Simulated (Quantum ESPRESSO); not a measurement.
**Band extrema and thermoelectric coefficients of ZnS (3C polytype, cell built by hand)**

How do electrons and holes move in ZnS (3C polytype, cell built by hand)? Find the band edges, their curvature and the transport coefficients against doping.

Main program and level: Quantum ESPRESSO 7.5; DFT PBEsol, scalar-relativistic, plane waves, GBRV ultrasoft pseudopotentials.

The experiments to compare with:

“On the Surface Hardening of Zinc Sulfide Windows by Gallium Sulfide” (2024, pmc:11595366) reports for ZnS, sphalerite (zinc blende), by powder X-ray diffraction (untreated commercial multispectral-grade CVD/HIP polycrystalline window): lattice constant a (cubic a, untreated; bracketed figure appears to be the next digit …) 5.411 Å [commercial polycrystalline ceramic window; bracketed digit ambiguous (next digit or …].

For ZnS, zincblende (literature value, sample not described, 19 K), “Electronic, vibrational, and thermodynamic properties of ZnS (zincblende and rocksalt structure)” (2009, arxiv:0911.5022) quotes earlier work: band gap (direct gap E0 at Gamma) 3.85 eV [literature value at 19 K; includes electron-phonon renormalization, which the paper puts …].

### Step 1. The structure

Symmetry: F-43m, No. 216, cubic system. Conventional cell: a = 5.407 Å, b = 5.407 Å, c = 5.407 Å, α = 90.00°, β = 90.00°, γ = 90.00°. Zn has 4 S at 2.34 Å nearest. Nearest to S lie 4 Zn at 2.34 Å. Farther neighbours and most contacts between anions are not listed.

Structure file:

```cif
data_structure
_symmetry_space_group_name_H-M 'P 1'
_symmetry_Int_Tables_number 1
_cell_length_a 3.8230
_cell_length_b 3.8230
_cell_length_c 3.8230
_cell_angle_alpha 60.000
_cell_angle_beta 60.000
_cell_angle_gamma 60.000
_cell_volume 39.51
loop_
_atom_site_label
_atom_site_type_symbol
_atom_site_fract_x
_atom_site_fract_y
_atom_site_fract_z
_atom_site_occupancy
Zn1 Zn 0.00000 0.00000 0.00000 1
S2 S 0.75000 0.75000 0.75000 1
```

### Step 2. A first look on a coarse mesh

A cheap first run: it tells metal from semiconductor and sets the mesh and the occupations of what follows.

Contents of probe.in:

```
&control
   calculation = 'scf'
   prefix = 'x'
   outdir = './tmp'
   pseudo_dir = './pseudo'
   tprnfor = .true.
   tstress = .true.
   verbosity = 'high'
/
&system
   ibrav = 0
   nat = 2
   ntyp = 2
   ecutwfc = 45.0
   ecutrho = 270.0
   occupations = 'smearing'
   smearing = 'gaussian'
   degauss = 0.01
/
&electrons
   conv_thr = 1.0d-07
   mixing_beta = 0.7
   electron_maxstep = 100
/
ATOMIC_SPECIES
 Zn     65.3800  Zn.upf
 S      32.0600  S.upf
CELL_PARAMETERS angstrom
     0.000000000    2.703269000    2.703269000
     2.703269000    0.000000000    2.703269000
     2.703269000    2.703269000    0.000000000
ATOMIC_POSITIONS crystal
 Zn     0.000000000   0.000000000   0.000000000
 S      0.750000000   0.750000000   0.750000000
K_POINTS automatic
 6 6 6 0 0 0
```

On the command line:

```console
$ OMP_NUM_THREADS=1 mpirun -n 4 pw.x -nk 4 -in probe.in > probe.out
```

What it wrote:

```text
Program PWSCF v.7.5

     This program is part of the open-source Quantum ESPRESSO suite
     for quantum simulation of materials; please cite
         "P. Giannozzi et al., J. Phys.:Condens. Matter 21 395502 (2009);
         "P. Giannozzi et al., J. Phys.:Condens. Matter 29 465901 (2017);
         "P. Giannozzi et al., J. Chem. Phys. 152 154105 (2020);
     in publications or presentations arising from this work. More details at

     Message from routine setup:
     using ibrav=0 with symmetry is DISCOURAGED, use correct ibrav instead

     G-vector sticks info
     --------------------
     sticks:   dense  smooth     PW     G-vecs:    dense   smooth      PW
     Sum         955     649    199                19891    10969    1893

     Using Slab Decomposition

     bravais-lattice index     =            0
     lattice parameter (alat)  =       7.2244  a.u.
     unit-cell volume          =     266.6210 (a.u.)^3
     number of atoms/cell      =            2
     number of atomic types    =            2
     number of electrons       =        26.00
     number of Kohn-Sham states=           17
     kinetic-energy cutoff     =      45.0000  Ry
     charge density cutoff     =     270.0000  Ry
     scf convergence threshold =      1.0E-07
     mixing beta               =       0.7000
     number of iterations used =            8  plain     mixing
     Exchange-correlation= SLA  PW   PSX  PSC
                           (   1   4  10   8   0   0   0)

     celldm(1)=   7.224422  celldm(2)=   0.000000  celldm(3)=   0.000000
     celldm(4)=   0.000000  celldm(5)=   0.000000  celldm(6)=   0.000000

     crystal axes: (cart. coord. in units of alat)
               a(1) = (   0.000000   0.707107   0.707107 )
               a(2) = (   0.707107   0.000000   0.707107 )
               a(3) = (   0.707107   0.707107   0.000000 )

     reciprocal axes: (cart. coord. in units 2 pi/alat)
               b(1) = ( -0.707107  0.707107  0.707107 )
               b(2) = (  0.707107 -0.707107  0.707107 )
               b(3) = (  0.707107  0.707107 -0.707107 )

     PseudoPot. # 1 for Zn read from file:
     ./pseudo/Zn.upf
     Pseudo is Ultrasoft, Zval = 20.0
     Using radial grid of  943 points,  6 beta functions with:
                l(1) =   0
                l(2) =   0
                l(3) =   1
                l(4) =   1
                l(5) =   2
                l(6) =   2
     Q(r) pseudized with  8 coefficients,  rinner =    1.100   1.100   1.100
                                                       1.100   1.100

     PseudoPot. # 2 for S  read from file:
     ./pseudo/S.upf
     Pseudo is Ultrasoft + core correction, Zval =  6.0
     Using radial grid of  907 points,  6 beta functions with:
                l(1) =   0
                l(2) =   0
                l(3) =   1
                l(4) =   1
                l(5) =   2
                l(6) =   2
     Q(r) pseudized with  8 coefficients,  rinner =    1.300   1.300   1.300
                                                       1.300   1.300

     atomic species   valence    mass     pseudopotential
     Zn               20.00    65.38000     Zn( 1.00)
     S                 6.00    32.06000     S ( 1.00)

     24 Sym. Ops. (no inversion) found

                                    s                        frac. trans.

      isym =  1     identity

 cryst.   s( 1) = (     1          0          0      )
                  (     0          1          0      )
                  (     0          0          1      )

 cart.    s( 1) = (  1.0000000 -0.0000000  0.0000000 )
                  ( -0.0000000  1.0000000  0.0000000 )
                  ( -0.0000000  0.0000000  1.0000000 )

      isym =  2     180 deg rotation - cart. axis [0,0,1]

 cryst.   s( 2) = (     0          1         -1      )
                  (     1          0         -1      )
                  (     0          0         -1      )

 cart.    s( 2) = ( -1.0000000  0.0000000  0.0000000 )
                  (  0.0000000 -1.0000000  0.0000000 )
                  (  0.0000000 -0.0000000  1.0000000 )

      isym =  3     180 deg rotation - cart. axis [0,1,0]

 cryst.   s( 3) = (     0         -1          1      )
                  (     0         -1          0      )
                  (     1         -1          0      )

 cart.    s( 3) = ( -1.0000000 -0.0000000 -0.0000000 )
                  (  0.0000000  1.0000000 -0.0000000 )
                  (  0.0000000  0.0000000 -1.0000000 )

      isym =  4     180 deg rotation - cart. axis [1,0,0]

 cryst.   s( 4) = (    -1          0          0      )
                  (    -1          0          1      )
                  (    -1          1          0      )

 cart.    s( 4) = (  1.0000000  0.0000000 -0.0000000 )
                  ( -0.0000000 -1.0000000 -0.0000000 )
                  ( -0.0000000 -0.0000000 -1.0000000 )

      isym =  5     120 deg rotation - cart. axis [-1,-1,-1]

 cryst.   s( 5) = (     0          0          1      )
[...]
cart.    s( 5) = (  0.0000000  1.0000000 -0.0000000 )
[...]
isym =  6     120 deg rotation - cart. axis [-1,1,1]

 cryst.   s( 6) = (     1         -1          0      )
[...]
cart.    s( 6) = ( -0.0000000 -1.0000000 -0.0000000 )
[...]
isym =  7     120 deg rotation - cart. axis [1,1,-1]

 cryst.   s( 7) = (    -1          1          0      )
[...]
cart.    s( 7) = ( -0.0000000  1.0000000  0.0000000 )
[...]
isym =  8     120 deg rotation - cart. axis [1,-1,1]

 cryst.   s( 8) = (     0          0         -1      )
[...]
cart.    s( 8) = (  0.0000000 -1.0000000  0.0000000 )
[...]
isym =  9     120 deg rotation - cart. axis [1,1,1]

 cryst.   s( 9) = (     0          1          0      )
[...]
cart.    s( 9) = ( -0.0000000  0.0000000  1.0000000 )
[...]
isym = 10     120 deg rotation - cart. axis [-1,1,-1]

 cryst.   s(10) = (    -1          0          1      )
[...]
cart.    s(10) = (  0.0000000 -0.0000000  1.0000000 )
[...]
isym = 11     120 deg rotation - cart. axis [1,-1,-1]

 cryst.   s(11) = (     1          0         -1      )
[...]
cart.    s(11) = (  0.0000000  0.0000000 -1.0000000 )
[...]
isym = 12     120 deg rotation - cart. axis [-1,-1,1]

 cryst.   s(12) = (     0         -1          0      )
[...]
cart.    s(12) = ( -0.0000000 -0.0000000 -1.0000000 )
[...]
1.0000   1.0000   1.0000   1.0000   1.0000   0.0000   0.0000   0.0000
     0.0000

          k = 0.2357 0.2357-0.2357 (  1362 PWs)   bands (ev):

  -117.9433 -72.2729 -72.2728 -72.2728  -5.8386   0.3604   0.3604   0.4219
     0.7765   0.7765   2.6983   5.9534   5.9534   9.9435  13.5537  13.5537
    14.3066

     occupation numbers
     1.0000   1.0000   1.0000   1.0000   1.0000   1.0000   1.0000   1.0000
     1.0000   1.0000   1.0000   1.0000   1.0000   0.0000   0.0000   0.0000
     0.0000

          k =-0.3536-0.3536 0.3536 (  1380 PWs)   bands (ev):

  -117.9433 -72.2730 -72.2729 -72.2729  -5.5668   0.3812   0.3812   0.7949
     0.7949   0.9643   1.2817   5.7594   5.7594   9.8157  13.4335  13.4335
    15.3163

     occupation numbers
     1.0000   1.0000   1.0000   1.0000   1.0000   1.0000   1.0000   1.0000
     1.0000   1.0000   1.0000   1.0000   1.0000   0.0000   0.0000   0.0000
     0.0000

          k = 0.2357 0.0000-0.0000 (  1371 PWs)   bands (ev):

[...]
13.9720

     occupation numbers
[...]
0.0000

          k = 0.3536 0.1179-0.1179 (  1360 PWs)   bands (ev):

[...]
14.6057

     occupation numbers
[...]
0.0000

          k =-0.2357-0.4714 0.4714 (  1356 PWs)   bands (ev):

[...]
14.8889

     occupation numbers
[...]
0.0000

          k =-0.1179-0.3536 0.3536 (  1355 PWs)   bands (ev):

[...]
14.5080

     occupation numbers
[...]
0.0000

          k = 0.0000-0.2357 0.2357 (  1366 PWs)   bands (ev):

[...]
occupation numbers
[...]
k = 0.4714 0.0000-0.0000 (  1347 PWs)   bands (ev):

[...]
occupation numbers
[...]
k =-0.1179-0.5893 0.5893 (  1358 PWs)   bands (ev):

[...]
occupation numbers
[...]
k =-0.0000-0.4714 0.4714 (  1360 PWs)   bands (ev):

[...]
occupation numbers
[...]
k =-0.7071 0.0000 0.0000 (  1362 PWs)   bands (ev):

[...]
18.4681

     occupation numbers
[...]
0.0000

          k =-0.2357-0.4714 0.7071 (  1360 PWs)   bands (ev):

[...]
16.1302

     occupation numbers
[...]
0.0000

          k =-0.1179-0.3536 0.5893 (  1372 PWs)   bands (ev):

  -117.9433 -72.2730 -72.2729 -72.2729  -5.3287   0.3971   0.4859   0.7100
     0.7540   1.0775   1.9013   3.7846   4.7290  11.8764  12.4214  14.1223
    15.9354

     occupation numbers
     1.0000   1.0000   1.0000   1.0000   1.0000   1.0000   1.0000   1.0000
     1.0000   1.0000   1.0000   1.0000   1.0000   0.0000   0.0000   0.0000
     0.0000

          k =-0.7071 0.2357 0.0000 (  1368 PWs)   bands (ev):

  -117.9433 -72.2730 -72.2729 -72.2729  -5.2442   0.3528   0.5594   0.6469
     0.7874   1.1193   2.0105   3.9689   4.0011  11.3285  11.8882  15.4956
    15.5039

     occupation numbers
     1.0000   1.0000   1.0000   1.0000   1.0000   1.0000   1.0000   1.0000
     1.0000   1.0000   1.0000   1.0000   1.0000   0.0000   0.0000   0.0000
     0.0000

     the Fermi energy is     7.8720 ev

!    total energy              =    -485.37096428 Ry
     estimated scf accuracy    <       0.00000006 Ry
     smearing contrib. (-TS)   =      -0.00000000 Ry
     internal energy E=F+TS    =    -485.37096428 Ry

     The total energy is F=E-TS. E is the sum of the following terms:
     one-electron contribution =    -454.76231582 Ry
     hartree contribution      =     234.01180198 Ry
     xc contribution           =     -50.12587547 Ry
     ewald contribution        =    -214.49457498 Ry

     convergence has been achieved in   6 iterations

     Forces acting on atoms (cartesian axes, Ry/au):

     atom    1 type  1   force =     0.00000000    0.00000000    0.00000000
     atom    2 type  2   force =     0.00000000    0.00000000    0.00000000
     The non-local contrib.  to forces
     atom    1 type  1   force =    -0.00000000    0.00000000    0.00000000
     atom    2 type  2   force =     0.00000000   -0.00000000    0.00000000
     The ionic contribution  to forces
     atom    1 type  1   force =     0.00000000    0.00000000    0.00000000
     atom    2 type  2   force =    -0.00000000    0.00000000    0.00000000
     The local contribution  to forces
     atom    1 type  1   force =     0.00000000    0.00000000    0.00000000
     atom    2 type  2   force =    -0.00000000   -0.00000000   -0.00000000
     The core correction contribution to forces
     atom    1 type  1   force =     0.00000000    0.00000000    0.00000000
     atom    2 type  2   force =     0.00000000   -0.00000000   -0.00000000
     The Hubbard contrib.    to forces
     atom    1 type  1   force =     0.00000000    0.00000000    0.00000000
     atom    2 type  2   force =     0.00000000    0.00000000    0.00000000
     The SCF correction term to forces
     atom    1 type  1   force =     0.00000000   -0.00000000   -0.00000000
     atom    2 type  2   force =    -0.00000000   -0.00000000    0.00000000

     Total force =     0.000000     Total SCF correction =     0.000000

     Computing stress (Cartesian axis) and pressure

          total   stress  (Ry/bohr**3)                   (kbar)     P=      -25.83
  -0.00017561   0.00000000  -0.00000000          -25.83        0.00       -0.00
   0.00000000  -0.00017561   0.00000000            0.00      -25.83        0.00
  -0.00000000   0.00000000  -0.00017561           -0.00        0.00      -25.83

     kinetic stress (kbar)  17654.05     -0.00     -0.00
                               -0.00  17654.05      0.00
                               -0.00      0.00  17654.05

     local   stress (kbar) -13691.86     -0.00     -0.00
                               -0.00 -13691.86     -0.00
                               -0.00     -0.00 -13691.86

     nonloc. stress (kbar)    746.55      0.00      0.00
                                0.00    746.55      0.00
                                0.00      0.00    746.55

     hartree stress (kbar)  43037.77      0.00      0.00
                                0.00  43037.77      0.00
                                0.00      0.00  43037.77

     exc-cor stress (kbar)  -6168.43     -0.00      0.00
                               -0.00  -6168.43      0.00
                                0.00      0.00  -6168.43

     corecor stress (kbar)  -2155.61     -0.00     -0.00
                               -0.00  -2155.61     -0.00
                               -0.00     -0.00  -2155.61

     ewald   stress (kbar) -39448.30      0.00      0.00
                                0.00 -39448.30      0.00
                                0.00      0.00 -39448.30

     hubbard stress (kbar)      0.00      0.00      0.00
                                0.00      0.00      0.00
                                0.00      0.00      0.00

     DFT-D   stress (kbar)      0.00      0.00      0.00
[...]
XDM     stress (kbar)      0.00      0.00      0.00
[...]
dft-nl  stress (kbar)      0.00      0.00      0.00
                                0.00      0.00      0.00
                                0.00      0.00      0.00

     TS-vdW  stress (kbar)      0.00      0.00      0.00
                                0.00      0.00      0.00
                                0.00      0.00      0.00

     MDB     stress (kbar)      0.00      0.00      0.00
                                0.00      0.00      0.00
                                0.00      0.00      0.00

     3D-RISM stress (kbar)      0.00      0.00      0.00
                                0.00      0.00      0.00
                                0.00      0.00      0.00

     Writing all to output data dir ./tmp/x.save/ :
     XML data file, charge density, pseudopotentials, collected wavefunctions

   JOB DONE.
```

Run time: 5.7 s. Hardware: 4 MPI ranks of Intel Xeon at 2.70GHz, shared host; peak memory 0.08 GiB.

Numbers from this step:

* free energy: -6603.8084 eV
* energy per atom: -3301.9042 eV
* volume per atom: 19.75 Å³
* pressure: -2.583 GPa
* gap on the ground-state mesh: 1.960 eV

The cell starts stretched (-2.6 GPa), and the mesh shows a gap of 1.96 eV.

(Continued in part 2 of 5.)

[Launcher and loader lines and one remark on files are left out of these logs.]

[Logs are printed without paths, hosts, clocks, repeated set-up lines and the standing remarks that a program may print on its own settings, such as how far it seeks lower states.]

[Hosts, paths, dates, database ids (printed as entryN), source tags and the programs' standing remarks are cut or masked in the printed files.]
